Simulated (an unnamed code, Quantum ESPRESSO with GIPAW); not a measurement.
# Working through the 13C shielding tensor of CH6IN

A GIPAW calculation (PBEsol, plane-wave PAW, Quantum ESPRESSO with GIPAW in a patched development version; no macroscopic shape term) gives this shielding tensor, in ppm and Cartesian axes, for one C site of CH6IN (atom 5; CNH3; site symmetry m):

```
    135.68        0.00       -9.37
      0.00      131.76        0.00
    -10.30        0.00      162.13
```

The cell is the P2_1/m form of a database entry, atoms relaxed, static and at 0 K, with no spin-orbit coupling beside its heavy atoms.

To turn shieldings into shifts, lines fitted to measured solids are used. 13C: δ = (162.2 − σ), zero at TMS, fitted to 6 measured values, from C, KHCO3, Li2CO3, MgCO3, Na2CO3 and SiC, with a scatter of 0.77 ppm r.m.s., on σ without the shape term. Kinds of site that fitted badly were split off after the misses were seen, so the scatter is that of the points kept.

**Task.** Find the isotropic shielding, the principal values, span and skew, and the reduced anisotropy and asymmetry, and turn them into shifts.

1. The isotropic value is a third of the trace: (135.68 + 131.76 + 162.13) / 3 = 143.2 ppm.

2. Line positions depend to first order on the symmetric part alone, (σ + σᵀ)/2. The antisymmetric part, at most 0.5 ppm here, drops out. Less the isotropic value, the symmetric part is

```
     -7.51        0.00       -9.84
      0.00      -11.43        0.00
     -9.84        0.00       18.94
```

3. For this traceless matrix D, let p = tr(D²)/6 = 123.2 and q = det(D)/2 = 1366. With φ = arccos(q / p^(3/2)) / 3 = 0.99°, the eigenvalues are 2√p cos(φ + 120°·m): 22.2, -10.8 and -11.4. So σ11 = 131.8, σ22 = 132.4 and σ33 = 165.4 ppm.

4. Span Ω = σ33 − σ11 = 33.6 ppm. Skew κ = 3(σ_iso − σ22)/Ω = 0.96.

5. In the Haeberlen order, zz is the value farthest from σ_iso (165.4), yy the nearest (132.4). The reduced anisotropy is σ_zz − σ_iso = 22.2 ppm and η = (σ_yy − σ_xx)/(σ_zz − σ_iso) = 0.03.

6. On the shift scale δ = (162.2 − σ): δ_iso = 19.0 ppm, δ11 = 30.5, δ22 = 29.8, δ33 = -3.2 ppm. From the shielding alone, a static powder pattern of a rigid site has its edges at δ11 and δ33 and its peak at δ22; dipolar coupling to nearby protons would widen it unless decoupled. The line's scatter, 0.77 ppm, is the least error to expect on δ_iso.

Measured cost of this study's runs, whether or not they are used above (PBEsol, H6CIN, 18 atoms, k-mesh 4×4×2, cutoff 55 Ry), all on 4 MPI ranks of Arm Neoverse V1, shared host:

| program | run | wall time |
| --- | --- | --- |
| Quantum ESPRESSO's pw.x | SCF | 26 s |
| Quantum ESPRESSO's gipaw.x | NMR shieldings | 3.5 min |

Each time is that of one step. Some steps read the files of earlier runs, which need not all be listed here.

[Banner, clock, file and message-heading lines were taken out of the pw.x and gipaw.x logs.]

[Logs are printed without paths, hosts, clocks, repeated set-up lines and the standing remarks that a program may print on its own settings, such as how far it seeks lower states.]

[Hosts, paths, dates, database ids (printed as entryN), source tags and the programs' standing remarks are cut or masked in the printed files.]

[This study's Quantum ESPRESSO runs used a patched development version (8.0dev).]
